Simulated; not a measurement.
## The substitutional impurity S_P in BP (F-43m) at charge −1

Wanted: the geometry of S_P at charge −1 in BP (F-43m), and the states that it brings. We take a cell of 54 host atoms with 1 P taken out and 1 S put in.

Method: plane-wave PAW DFT, r2SCAN; relaxation and single points of a defect supercell at fixed charge in a uniform background.

## 1. Starting point

The cell holds 54 atoms: 27 B, 26 P and 1 S. Cell: a = 9.623 Å, b = 9.623 Å, c = 9.623 Å, α = 60.0°, β = 60.0°, γ = 60.0°. It derives from BP (space group F-43m). Nearest the centre at fractional (0.250, 0.583, 0.583): S10 at 0.00 Å, B35 at 1.96 Å, B29 at 1.96 Å, B17 at 1.96 Å, B33 at 1.96 Å, P28 at 3.21 Å, P14 at 3.21 Å, P6 at 3.21 Å. The cell carries charge −1.

Coordinates:

```xyz
54
Lattice="0.0000 6.8046 6.8046 6.8046 0.0000 6.8046 6.8046 6.8046 0.0000" Properties=species:S:1:pos:R:3 pbc="T T T"
B     0.0000    0.0000    0.0000
P     3.4023    3.4023    3.4023
B     2.2682    2.2682    0.0000
P     5.6705    5.6705    3.4023
B     4.5364    4.5364    0.0000
P     7.9386    7.9386    3.4023
B     2.2682    0.0000    2.2682
P     5.6705    3.4023    5.6705
B     4.5364    2.2682    2.2682
S     7.9386    5.6705    5.6705
B     6.8046    4.5364    2.2682
P    10.2068    7.9386    5.6705
B     4.5364    0.0000    4.5364
P     7.9386    3.4023    7.9386
B     6.8046    2.2682    4.5364
P    10.2068    5.6705    7.9386
B     9.0727    4.5364    4.5364
P    12.4750    7.9386    7.9386
B     0.0000    2.2682    2.2682
P     3.4023    5.6705    5.6705
B     2.2682    4.5364    2.2682
P     5.6705    7.9386    5.6705
B     4.5364    6.8046    2.2682
P     7.9386   10.2068    5.6705
B     2.2682    2.2682    4.5364
P     5.6705    5.6705    7.9386
B     4.5364    4.5364    4.5364
P     7.9386    7.9386    7.9386
B     6.8046    6.8046    4.5364
P    10.2068   10.2068    7.9386
B     4.5364    2.2682    6.8046
P     7.9386    5.6705   10.2068
B     6.8046    4.5364    6.8046
P    10.2068    7.9386   10.2068
B     9.0727    6.8046    6.8046
P    12.4750   10.2068   10.2068
B     0.0000    4.5364    4.5364
P     3.4023    7.9386    7.9386
B     2.2682    6.8046    4.5364
P     5.6705   10.2068    7.9386
B     4.5364    9.0727    4.5364
P     7.9386   12.4750    7.9386
B     2.2682    4.5364    6.8046
P     5.6705    7.9386   10.2068
B     4.5364    6.8046    6.8046
P     7.9386   10.2068   10.2068
B     6.8046    9.0727    6.8046
P    10.2068   12.4750   10.2068
B     4.5364    4.5364    9.0727
P     7.9386    7.9386   12.4750
B     6.8046    6.8046    9.0727
P    10.2068   10.2068   12.4750
B     9.0727    9.0727    9.0727
P    12.4750   12.4750   12.4750
```

Screening for the image-charge correction: ε∞ = 9.31, ε0 = 9.42, computed on the host (DFPT, PBEsol, on the r2SCAN cell), and a cell off the functional's own equilibrium shifts the ionic part.

The cell's shortest repeat is 9.6 Å.

## 2. Relaxation, r2SCAN

Each atom starts 0.05 Å or so off its site in a random direction: a symmetric start keeps its symmetry, and would miss off-centre moves and Jahn–Teller distortions. Forces are taken on a 2×2×2 shifted mesh. The cell holds 1 electron more than the neutral one, with a uniform background that keeps it neutral on the whole.

qm1.relax/input.yaml

```yaml
crystal:
  lattice:
    - [0.0, 2.26818541, 2.26818541]
    - [2.26818541, 0.0, 2.26818541]
    - [2.26818541, 2.26818541, 0.0]
  atoms:
    - { symbol: B, position: [0.0, 0.0, 0.0] }
    - { symbol: P, position: [0.75, 0.75, 0.75] }
  supercell: [3, 3, 3]
  defects: [{ substitution: { at: 9, symbol: S } }]
total_charge: -1
basis:
  ecutwfc: 500
  xc_grid: 2
hamiltonian:
  xc: r2scan
  pseudopotentials: { kind: paw, paw: { folder: soft_1 } }
kpoints:
  mp_grid: { grid: [2, 2, 2], shift: [0.5, 0.5, 0.5] }
scf:
  occupations: { method: fixed }
  max_iter: 100
output:
  forces: true
  charged_corrections: { epsilon: 9.31, static_epsilon: 9.42 }
relax:
  f_tol: 0.02
  max_steps: 80
  random_displacement: { amplitude: 0.05, seed: 7743 }
checkpoint:
  write: "../qm1.relax.run"
  compress: false
  write_wavefunctions: true
  write_every: 100000
```

Started as:

```bash
> dft run input.yaml --threads 4 --pin off --max-ram 7536MiB --backend cpu --events-out ev --progress --plain --runs-dir out
```

Numbers of over 12 decimals in the logs are rounded to 6 here.

Log:

```text
[... repeated set-up lines and file paths are left out, and long positions are rounded to six places ...]
Engine: dft, aarch64-unknown-linux-gnu
Pseudopotentials: kind: paw
Pseudopotential: B, paw, valence charge 3, recommended cutoff 500 eV (meta_gga), soft_1/B.paw
Pseudopotential: P, paw, valence charge 5, recommended cutoff 500 eV (meta_gga), soft_1/P.paw
Pseudopotential: S, paw, valence charge 6, recommended cutoff 500 eV (meta_gga), soft_1/S.paw
Functional definition: r2SCAN
  parameter k0 = 0.174
  parameter k1 = 0.065
  parameter a1 = 4.9479
  exchange = r2scan_x(k0 = k0, k1 = k1, a1 = a1)
  correlation = r2scan_c
Crystal: 54 atoms, lattice volume = 630.129 Å³
Basis set: ecut = 500 eV, 16049 PW (Γ), exchange–correlation on 144×144×144 points (8 copies of the dense FFT grid, shifted against one another)
Bands: 163, of which v1, the nominal top of the filled ones, is band 109 counted from 1 (108 counted from 0)
Symmetry: 1 space group operations
k-points: 4 of 8 (time reversal used)
Non-local potential: B, projectors of the file, l = 0: 2, l = 1: 2, l = 2: 1
Non-local potential: P, projectors of the file, l = 0: 2, l = 1: 2, l = 2: 1
Non-local potential: S, projectors of the file, l = 0: 2, l = 1: 2, l = 2: 1
PAW form: soft (Blöchl's): semilocal exchange-correlation on the pseudo side does not see the compensation charge
PAW frozen core: B, regenerated for the run's functional (the file was generated under x = pbe(κ = 0.804, μ = 0.219515), c = pbe(β = 0.066725))
PAW frozen core: P, regenerated for the run's functional (the file was generated under x = pbe(κ = 0.804, μ = 0.219515), c = pbe(β = 0.066725))
PAW frozen core: S, regenerated for the run's functional (the file was generated under x = pbe(κ = 0.804, μ = 0.219515), c = pbe(β = 0.066725))
PAW one-centre angular grid: B, 302 points (default); XC on 223 of its mesh's 2233 points in the sphere
PAW one-centre angular grid: P, 302 points (default); XC on 160 Gauss nodes
PAW one-centre angular grid: S, 302 points (default); XC on 160 Gauss nodes
Initial density: superposition of atomic densities (chi_scale 0.1, normalization cell, long waves kept (reshape's long-wave potential 0.14 eV rms))
Initial wavefunctions: pseudopotential atomic-orbital guess
Functional: x = r2scan, c = r2scan; τ floored in thin density (d = 2e-4 eV/Å³)
SCF iter   1: F=—  HF=-24894.725543 eV  |F-HF|=—  |Δ(HF+E_count)|=         —  Δρ=8.62e-2  dr2=5.60e1  dr2_τ=5.78e0  ethr=3.10e-3  ⟨swp⟩=5.8  Hψ=2329  notcnv=0  defer=199
preconditioner: auto → Resta (q_TF=auto, 2.286 Å⁻¹)  ε∞=4.5  [insulator: Δε(μ)=0.001 eV  Ē_g=11.715 eV  n_scr=136 (ndim 8)  ℏωp=21.8 eV  f_vac=0.000  ε∞_Penn≈4.5]
SCF iter   2: F=—  HF=-24884.165103 eV  |F-HF|=—  |Δ(HF+E_count)|=    1.06e1  Δρ=4.24e-2  dr2=1.12e1  dr2_τ=2.65e-1  ethr=3.10e-3  ⟨swp⟩=3.8  Hψ=1183  notcnv=0  defer=202
SCF iter   3: F=—  HF=-24882.935608 eV  |F-HF|=—  |Δ(HF+E_count)|=    1.23e0  Δρ=9.20e-3  dr2=5.57e-1  dr2_τ=1.69e-2  ethr=3.10e-3  ⟨swp⟩=3.5  Hψ=910  notcnv=0  defer=204
SCF iter   4: F=—  HF=-24882.958244 eV  |F-HF|=—  |Δ(HF+E_count)|=   2.26e-2  Δρ=1.51e-3  dr2=1.33e-2  dr2_τ=8.57e-4  ethr=2.55e-4  ⟨swp⟩=2.2  Hψ=993  notcnv=0  defer=205
SCF iter   5: F=—  HF=-24882.962210 eV  |F-HF|=—  |Δ(HF+E_count)|=   3.97e-3  Δρ=4.17e-4  dr2=2.06e-3  dr2_τ=1.06e-4  ethr=6.10e-6  ⟨swp⟩=3.8  Hψ=926  notcnv=0  defer=208
SCF iter   6: F=—  HF=-24882.962050 eV  |F-HF|=—  |Δ(HF+E_count)|=   1.60e-4  Δρ=8.12e-5  dr2=7.18e-5  dr2_τ=3.36e-6  ethr=9.45e-7  ⟨swp⟩=2.5  Hψ=780  notcnv=0  defer=208
SCF iter   7: F=-24882.962051 eV  HF=-24882.962054 eV  |F-HF|=3.27e-6  |Δ(HF+E_count)|=   4.24e-6  Δρ=2.22e-5  dr2=5.19e-6  dr2_τ=2.12e-7  ethr=4.59e-9  ⟨swp⟩=6.0  Hψ=2322  notcnv=0
SCF 1 converged in 7 iterations: F = -24882.962051 eV  dr2 = 5.19e-6
  greatest PAW one-centre occupation: 0.846 electrons in one spin orbital (limit 2), on the S atom at site 9 (counted from 0), in its partial waves of l = 0
relax step   1: F+E_penalty+E_count = -24882.96205090 eV  Δ(F+E_penalty+E_count) = +0.000e0 eV  max|allowed force component| = 1.570e0 eV/Å  Δτ_max = 0.0000 Å  (7 SCF iters, dr2 threshold 1.00e-5 eV, accepted)
[... the SCF cycles and remarks between the steps are left out from here to the last step ...]
relax step   2: F+E_penalty+E_count = -24884.07786514 eV  Δ(F+E_penalty+E_count) = -1.116e0 eV  max|allowed force component| = 8.586e-1 eV/Å  Δτ_max = 0.0666 Å  (5 SCF iters, dr2 threshold 1.00e-4 eV, accepted)
relax step   3: F+E_penalty+E_count = -24884.35804524 eV  Δ(F+E_penalty+E_count) = -2.802e-1 eV  max|allowed force component| = 1.536e-1 eV/Å  Δτ_max = 0.0698 Å  (4 SCF iters, dr2 threshold 4.61e-5 eV, accepted)
relax step   4: F+E_penalty+E_count = -24884.35056995 eV  Δ(F+E_penalty+E_count) = +7.475e-3 eV  max|allowed force component| = 3.046e-1 eV/Å  Δτ_max = 0.0385 Å  (5 SCF iters, dr2 threshold 1.47e-6 eV, rejected (line search))
SCF iter   1: F=—  HF=-24884.363541 eV  |F-HF|=—  |Δ(HF+E_count)|=         —  Δρ=1.07e-3  dr2=9.23e-3  dr2_τ=3.42e-3  ethr=4.06e-5  ⟨swp⟩=6.0  Hψ=1324  notcnv=0  defer=208
SCF iter   2: F=—  HF=-24884.362945 eV  |F-HF|=—  |Δ(HF+E_count)|=   5.96e-4  Δρ=5.67e-4  dr2=1.94e-3  dr2_τ=1.55e-5  ethr=4.23e-6  ⟨swp⟩=2.0  Hψ=955  notcnv=0  defer=208
SCF iter   3: F=—  HF=-24884.362641 eV  |F-HF|=—  |Δ(HF+E_count)|=   3.04e-4  Δρ=8.74e-5  dr2=3.57e-5  dr2_τ=2.03e-6  ethr=8.90e-7  ⟨swp⟩=2.0  Hψ=904  notcnv=0  defer=208
SCF iter   4: F=—  HF=-24884.362447 eV  |F-HF|=—  |Δ(HF+E_count)|=   1.94e-4  Δρ=2.44e-5  dr2=3.55e-6  dr2_τ=1.18e-7  ethr=1.64e-8  ⟨swp⟩=3.0  Hψ=905  notcnv=0  defer=201
SCF iter   5: F=—  HF=-24884.362448 eV  |F-HF|=—  |Δ(HF+E_count)|=   9.42e-7  Δρ=5.71e-6  dr2=4.02e-7  dr2_τ=1.66e-8  ethr=1.63e-9  ⟨swp⟩=2.0  Hψ=901  notcnv=0  defer=201
SCF iter   6: F=-24884.362448 eV  HF=-24884.362448 eV  |F-HF|=2.62e-9  |Δ(HF+E_count)|=   3.64e-8  Δρ=1.70e-6  dr2=2.08e-8  dr2_τ=7.26e-10  ethr=4.59e-11  ⟨swp⟩=6.0  Hψ=2202  notcnv=0
SCF 5 converged in 6 iterations: F = -24884.362448 eV  dr2 = 2.08e-8
relax step   5: F+E_penalty+E_count = -24884.36244761 eV  Δ(F+E_penalty+E_count) = -4.402e-3 eV  max|allowed force component| = 1.777e-2 eV/Å  Δτ_max = 0.0136 Å  (6 SCF iters, accepted)
NSCF: frozen V_eff on 4 k-points
the band table was solved once a step of the walk had ended and its energy, with any forces and stress, was formed, with the checks that follow a solve (3968 applications of the Hamiltonian). They found nothing against the state; [...]
iter 1 solved again at ethr=9.57e-12 eV; its pass at ethr=3.10e-3 eV (dr2=2.09e-8 eV) is discarded
SCF iter   1: F=—  HF=-24884.362448 eV  |F-HF|=—  |Δ(HF+E_count)|=         —  Δρ=1.70e-6  dr2=2.08e-8  dr2_τ=7.25e-10  ethr=9.57e-12  ⟨swp⟩=1.0  Hψ=1820  notcnv=0
SCF iter   2: F=-24884.362448 eV  HF=-24884.362448 eV  |F-HF|=3.31e-9  |Δ(HF+E_count)|=   5.33e-9  Δρ=1.04e-6  dr2=6.02e-9  dr2_τ=1.12e-10  ethr=9.56e-12  ⟨swp⟩=3.8  Hψ=1543  notcnv=0
SCF 6 converged in 2 iterations: F = -24884.362448 eV  dr2 = 6.02e-9
NSCF: frozen V_eff on 4 k-points
the band table was solved once a step of the walk had ended and its energy, with any forces and stress, was formed, with the checks that follow a solve (2485 applications of the Hamiltonian). They found nothing against the state; [...]
SCF converged after 2 iterations
Free energy (F): -24884.362448 eV
Harris-Foulkes:  -24884.362448 eV  (|F-HF|=3.31e-9)
Internal energy: -24884.362448 eV  (E = F + TS)
E sigma→0 (E₀):  -24884.362448 eV
Fermi energy:    10.853474 eV
--- Per-component energies (eV) ---
  E_band       = 514.240447
  E_kinetic    = 3309.311990
  E_local      = -1675.871953  (includes V_loc(G=0)·N_el)
  E_nonlocal   = 1055.227975
  E_hartree    = 474.813184
  E_xc         = -2766.220449
  E_vxc        = -2980.922234  (∫ρ·V_xc dr)
  E_paw        = -17483.235905  (= ΣΔE_a)
  E_vpaw       = -278.935722  (= ΣTr[D̂ρ^β])
  E_aug_tail   = 0.000008  (compensation charges beyond the density's cutoff)
  E_vtau       = 135.804034  (kinetic-family band-sum trace: ∫τ·v_τ [+ j·A + Jᵃ·Aᵃ] dr)
  E_ewald      = -7795.417693
  E_core_change = -2.969605  (= ΣΔE_core)
  E_smearing   = -0.000000  (= −TS)
  E_closure    = 0.000000  (closes the sum)
  E_deformation_potential = -16.227872  (in the stress; not in F)
  Σ components = -24884.362448   (vs F -24884.362448, Δ=0.00e0)
--- Forces (eV/Å), atoms counted from 1 ---
  atom   1  B     -0.00086936    -0.00164368     0.00259766
  atom   2  P      0.00082537    -0.00353888     0.00409711
  [... 5 atoms left out ...]
  atom   8  P     -0.01345029    -0.00868868    -0.00087037
  [... 1 atom left out ...]
  atom  10  S     -0.00331868     0.01780946    -0.00404347
  [... 3 atoms left out ...]
  atom  14  P     -0.00184442    -0.00582665     0.00950285
  [... 1 atom left out ...]
  atom  16  P      0.00474991    -0.00088926     0.00402223
  atom  17  B      0.00277285    -0.00068742     0.00589059
  [... 4 atoms left out ...]
  atom  22  P     -0.00116647     0.00453208     0.00123969
  [... 3 atoms left out ...]
  atom  26  P     -0.01010070     0.00125648     0.00643112
  [... 2 atoms left out ...]
  atom  29  B      0.00471411    -0.00419264    -0.00092709
  [... 3 atoms left out ...]
  atom  33  B      0.00479472     0.00204953     0.00244160
  [... 1 atom left out ...]
  atom  35  B      0.00156943    -0.00262163     0.00103612
  [... 19 atoms left out ...]
  max |Σ_I F_I| component: 4.94e-3 eV/Å
--- Charged-cell corrections in eV (Makov–Payne, q = -1.000 e, ε = 9.420) ---
  F (periodic)     = -24884.362448  (uncorrected; the corrections below are reported, never added to it)
  E_corr1          = +0.257494  (monopole, q²α_M/2εL)
  F Makov-Payne    = -24884.104953  (F + E_corr1; no measured alignment; for a localised charge, not one spread in a band: unchecked)
  no potential alignment in this run, which stands beside a crystal: run the host's input off dft write-host-input, and read the two finished runs by dft place-levels (neither reads a slab, a wire or a sheet, whose cell leaves a vacuum)
--- Band table (eV) ---
  k-point 0: bands = ["-7.7022", "-6.5963", "-5.7804", "-5.2560", [... 155 left out ...] "15.5326", "15.6718", "15.6720", "16.5763"]
  k-point 1: bands = ["-7.6517", "-6.4451", "-6.1003", "-5.7547", [... 155 left out ...] "15.6295", "15.6392", "15.7008", "15.7947"]
  [... further k-points left out ...]
--- Relaxed structure (5 steps of the walk, 4 accepted, 0 SCFs on fresh bases) ---
  F+E_penalty+E_count = -24884.36244761 eV   max|allowed force component| = 1.777e-2 eV/Å
  atoms:
    - { symbol: B, position: [-0.000746, -0.000142, 0.000431] }
    - { symbol: P, position: [0.249457, 0.249514, 0.250079] }
    [... 5 atoms left out ...]
    - { symbol: P, position: [0.248717, 0.582242, 0.250531] }
    [... 1 atom left out ...]
    - { symbol: S, position: [0.249068, 0.582735, 0.583076] }
    [... 3 atoms left out ...]
    - { symbol: P, position: [0.248857, 0.917127, 0.250441] }
    [... 1 atom left out ...]
    - { symbol: P, position: [0.248265, 0.917272, 0.582281] }
    - { symbol: B, position: [-0.006268, 0.669156, 0.669690] }
    [... 4 atoms left out ...]
    - { symbol: P, position: [0.583680, 0.249868, 0.582875] }
    [... 3 atoms left out ...]
    - { symbol: P, position: [0.583638, 0.582373, 0.250429] }
    [... 2 atoms left out ...]
    - { symbol: B, position: [0.335717, 0.327168, 0.669698] }
    [... 3 atoms left out ...]
    - { symbol: B, position: [0.335664, 0.669161, 0.327751] }
    [... 1 atom left out ...]
    - { symbol: B, position: [0.333816, 0.667295, 0.667814] }
    [... 19 atoms left out ...]
```

Run time: 2.5 min. Hardware: 4 threads of Arm Neoverse V1, shared host; peak memory 3 GiB.

Relaxation path:

```
step  energy less that of the first step (eV)  largest force component (eV/Å)
   1                                   0.0000                          1.5704
   2                                  -1.1158                          0.8586
   3                                  -1.3960                          0.1536
   4                                  -1.3885                          0.3046
   5                                  -1.4004                          0.0178
```

Relaxation step 4 was tried and not accepted.

The atoms that moved most (Å, from the sites as typed, ahead of the random displacement, the mean shift of all atoms taken out):

```
atom      dx      dy      dz  length
 B29  -0.020   0.039  -0.020   0.048
 B17   0.039  -0.020  -0.020   0.048
 B33  -0.020  -0.020   0.039   0.048
 B35   0.013   0.013   0.013   0.023
 P16  -0.002  -0.017  -0.002   0.017
 P28  -0.017  -0.002  -0.002   0.017
 P12  -0.002  -0.002  -0.017   0.017
  P4  -0.003  -0.011  -0.003   0.011
```

The largest force component ends at 0.0178 eV/Å, within the tolerance of 0.02 eV/Å. The energy fell by 1.40 eV, counted from the randomly displaced start.

Neighbours of S10 at the end:

```
atom  distance (Å)
 B35         1.996
 B33         2.006
 B17         2.006
 B29         2.008
  P8         3.204
 P46         3.204
  P4         3.206
 P14         3.209
 P52         3.210
 P26         3.210
 P48         3.211
 P16         3.212
 P22         3.212
  P6         3.212
 P12         3.213
 P28         3.213
```

(Part 1 of 2 ends here.)

[Logs are printed without paths, hosts, clocks, repeated set-up lines and the standing remarks that a program may print on its own settings, such as how far it seeks lower states.]

[Hosts, paths, dates, database ids (printed as entryN), source tags and the programs' standing remarks are cut or masked in the printed files.]

[A defect's name tells the site on which it was built; relaxed atoms can leave that site.]

[For some hosts the program warned that the k-mesh of the response run may be too coarse for force constants and the static dielectric constant; such warnings are not shown here.]
